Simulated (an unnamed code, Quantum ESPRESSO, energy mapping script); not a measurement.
# CuF2 monolayer: exchange couplings from total energies

How strongly do the moments of CuF2 monolayer couple under PBE+U (6.6 eV), QE, GBRV? The plan is to run several orders and fit a Heisenberg model.

Method: PBE with U = 6.6 eV on Cu d, ortho-atomic projectors; plane waves, U on orthogonalised atomic orbitals unless named otherwise, collinear spin, no spin–orbit coupling, in Quantum ESPRESSO 7.5.

This is a report of a sequence of runs, with most program output left out.

**1. Set-up**

The cell holds 3 atoms: 1 Cu and 2 F. Cell: a = 3.733 Å, b = 3.733 Å, c = 15.000 Å, α = 90.0°, β = 90.0°, γ = 90.0°. It derives from CuF2. one layer cut from the bulk crystal, unrelaxed, 15 A of vacuum. Vacuum lies along c.

As a file:

```cif
data_structure
_symmetry_space_group_name_H-M 'P 1'
_symmetry_Int_Tables_number 1
_cell_length_a 3.7328
_cell_length_b 3.7328
_cell_length_c 15.0000
_cell_angle_alpha 90.000
_cell_angle_beta 90.000
_cell_angle_gamma 90.000
_cell_volume 209.01
loop_
_atom_site_label
_atom_site_type_symbol
_atom_site_fract_x
_atom_site_fract_y
_atom_site_fract_z
_atom_site_occupancy
Cu1 Cu 0.00000 0.00000 0.50000 1
F2 F 0.50000 0.00000 0.50000 1
F3 F 0.00000 0.50000 0.50000 1
```

The cell comes from a database of computed structures, and need not be the one that the compound takes in experiment.

A Hubbard U penalises fractional filling of the shell. It raises the cost of virtual hops to the neighbours, so couplings that rest on such hops usually weaken. These runs use Quantum ESPRESSO.

**2. Run 1 (parallel; cell A, 6 atoms)**

The parallel order is the zero of energy for this cell and mesh.

The potential files are GBRV's for PBE; pw.x takes the functional from them.

pw.in reads:

```
&control
  calculation = 'scf'
  prefix = 'pw'
  outdir = './tmp/'
  pseudo_dir = './pseudo/'
  verbosity = 'low'
/
&system
  ibrav = 0
  nat = 6
  ntyp = 2
  ecutwfc = 45
  ecutrho = 360
  nbnd = 47
  occupations = 'smearing'
  smearing = 'fd'
  degauss = 0.110248
  nspin = 2
  starting_magnetization(1) = 0.0526
/
&electrons
  conv_thr = 1.5e-08
  electron_maxstep = 80
  mixing_beta = 0.3
  mixing_mode = 'plain'
/
ATOMIC_SPECIES
  Cu 63.5460 Cu.upf
  F 18.9984 F.upf
CELL_PARAMETERS angstrom
  3.73279800 0.00000000 0.00000000
  0.00000000 7.46559600 0.00000000
  0.00000000 0.00000000 15.00000000
ATOMIC_POSITIONS crystal
  Cu 0.00000000 0.00000000 0.50000000
  Cu 0.00000000 0.50000000 0.50000000
  F 0.50000000 0.00000000 0.50000000
  F 0.50000000 0.50000000 0.50000000
  F 0.00000000 0.25000000 0.50000000
  F 0.00000000 0.75000000 0.50000000
K_POINTS automatic
  7 4 1 0 0 0
HUBBARD {ortho-atomic}
U Cu-3d 6.6
```

Started as:

```console
$ OMP_NUM_THREADS=1 mpirun -n 8 pw.x -nk 4 -in pw.in > pw.out
```

Run time: 58 s. Hardware: 8 MPI ranks of Arm Neoverse V2, shared host; peak memory 2.5 GiB.

The run ends non-magnetic, not as typed: a moment turned or collapsed in the SCF or in the program's search for a lower state.

**3. Run 2 (parallel; cell B, 6 atoms)**

A new cell needs its own zero of energy.

This run holds the same structure in another cell (a 3.733 → 5.279 Å, γ 90.0 → 45.0°).

Changes to pw.in since step 2:

```diff
@@ -30,3 +30,3 @@
 CELL_PARAMETERS angstrom
-  3.73279800 0.00000000 0.00000000
+  3.73279800 3.73279800 0.00000000
   0.00000000 7.46559600 0.00000000
@@ -36,4 +36,4 @@
   Cu 0.00000000 0.50000000 0.50000000
-  F 0.50000000 0.00000000 0.50000000
-  F 0.50000000 0.50000000 0.50000000
+  F 0.50000000 0.75000000 0.50000000
+  F 0.50000000 0.25000000 0.50000000
   F 0.00000000 0.25000000 0.50000000
@@ -41,3 +41,3 @@
 K_POINTS automatic
-  7 4 1 0 0 0
+  7 7 1 0 0 0
 HUBBARD {ortho-atomic}
```

Started as:

```console
$ OMP_NUM_THREADS=1 mpirun -n 8 pw.x -nk 8 -in pw.in > pw.out
```

Run time: 89 s. Hardware: 8 MPI ranks; peak memory 4.1 GiB.

The run ends non-magnetic, not as typed: a moment turned or collapsed in the SCF or in the program's search for a lower state.

**4. Run 3 (parallel; cell C, 9 atoms)**

The parallel order again, as the reference for this cell.

pw.in reads:

```
&control
  calculation = 'scf'
  prefix = 'pw'
  outdir = './tmp/'
  pseudo_dir = './pseudo/'
  verbosity = 'low'
/
&system
  ibrav = 0
  nat = 9
  ntyp = 2
  ecutwfc = 45
  ecutrho = 360
  nbnd = 68
  occupations = 'smearing'
  smearing = 'fd'
  degauss = 0.110248
  nspin = 2
  starting_magnetization(1) = 0.0526
/
&electrons
  conv_thr = 2.2e-08
  electron_maxstep = 80
  mixing_beta = 0.3
  mixing_mode = 'plain'
/
ATOMIC_SPECIES
  Cu 63.5460 Cu.upf
  F 18.9984 F.upf
CELL_PARAMETERS angstrom
  3.73279800 3.73279800 0.00000000
  0.00000000 11.19839400 0.00000000
  0.00000000 0.00000000 15.00000000
ATOMIC_POSITIONS crystal
  Cu 0.00000000 0.00000000 0.50000000
  Cu 0.00000000 0.33333333 0.50000000
  Cu 0.00000000 0.66666667 0.50000000
  F 0.50000000 0.83333333 0.50000000
  F 0.50000000 0.16666667 0.50000000
  F 0.50000000 0.50000000 0.50000000
  F 0.00000000 0.16666667 0.50000000
  F 0.00000000 0.50000000 0.50000000
  F 0.00000000 0.83333333 0.50000000
K_POINTS automatic
  9 3 1 0 0 0
HUBBARD {ortho-atomic}
U Cu-3d 6.6
```

Started as:

```console
$ OMP_NUM_THREADS=1 mpirun -n 8 pw.x -nk 4 -in pw.in > pw.out
```

The job ended after 2.7 min (8 MPI ranks; peak memory 3.7 GiB).

The run ends non-magnetic, not as typed: a moment turned or collapsed in the SCF or in the program's search for a lower state.

**5. Run 4 (parallel; cell D, 9 atoms)**

This run holds the same structure in another cell (a 5.279 → 3.733 Å, γ 45.0 → 90.0°).

Changes to pw.in since step 4:

```diff
@@ -30,3 +30,3 @@
 CELL_PARAMETERS angstrom
-  3.73279800 3.73279800 0.00000000
+  3.73279800 0.00000000 0.00000000
   0.00000000 11.19839400 0.00000000
@@ -37,5 +37,5 @@
   Cu 0.00000000 0.66666667 0.50000000
-  F 0.50000000 0.83333333 0.50000000
-  F 0.50000000 0.16666667 0.50000000
-  F 0.50000000 0.50000000 0.50000000
+  F 0.50000000 0.00000000 0.50000000
+  F 0.50000000 0.33333333 0.50000000
+  F 0.50000000 0.66666667 0.50000000
   F 0.00000000 0.16666667 0.50000000
@@ -44,3 +44,3 @@
 K_POINTS automatic
-  9 3 1 0 0 0
+  7 3 1 0 0 0
 HUBBARD {ortho-atomic}
```

The job ended after 1.8 min (8 MPI ranks; peak memory 3.3 GiB; 14 min of CPU time).

The run ends non-magnetic, not as typed: a moment turned or collapsed in the SCF or in the program's search for a lower state.

**6. Mapping onto a Heisenberg model**

Each energy difference is a sum of couplings weighted by the pairs that the order reverses. A few near shells are fitted to the differences by least squares. Energies are those extrapolated to zero occupation width, not the free energies F.

The orders that converged (zero: parallel moments in the same cell):

```
                                         order  atoms  energy (meV a magnetic atom)  moments (μB)  moments kept as typed
parallel in cell A (typed; ended non-magnetic)      6                             -          0.00                     no
parallel in cell B (typed; ended non-magnetic)      6                             -          0.00                     no
parallel in cell C (typed; ended non-magnetic)      9                             -          0.00                     no
parallel in cell D (typed; ended non-magnetic)      9                             -          0.00                     no
```

No pair of orders in one cell converged with its signs kept, so no coupling can be fitted.

**7. What came out**

```yaml
couplings: not obtained
```

In words: Only parallel starts were run, since none kept its moments as typed; they end non-magnetic. The fault in the inputs: a smearing of electronvolts.

1 further run of the session is left out of this account and of its counts and ranges: runs hit by known faults of a program or its files, repeats, responses too ill-conditioned to give a U, cells squeezed past sense, harmless faults, or fits whose shells could not be counted again from the structure.

[Logs and program files are shortened in this print: banners, set-up blocks, solver, clock and traceback lines can be left out without a mark of their own.]

[Logs are printed without paths, hosts, clocks, repeated set-up lines and the standing remarks that a program may print on its own settings, such as how far it seeks lower states.]

[Hosts, paths, dates, database ids (printed as entryN), source tags and the programs' standing remarks are cut or masked in the printed files.]

[Where a cell is said to come from a database of computed structures, the database is the Materials Project.]
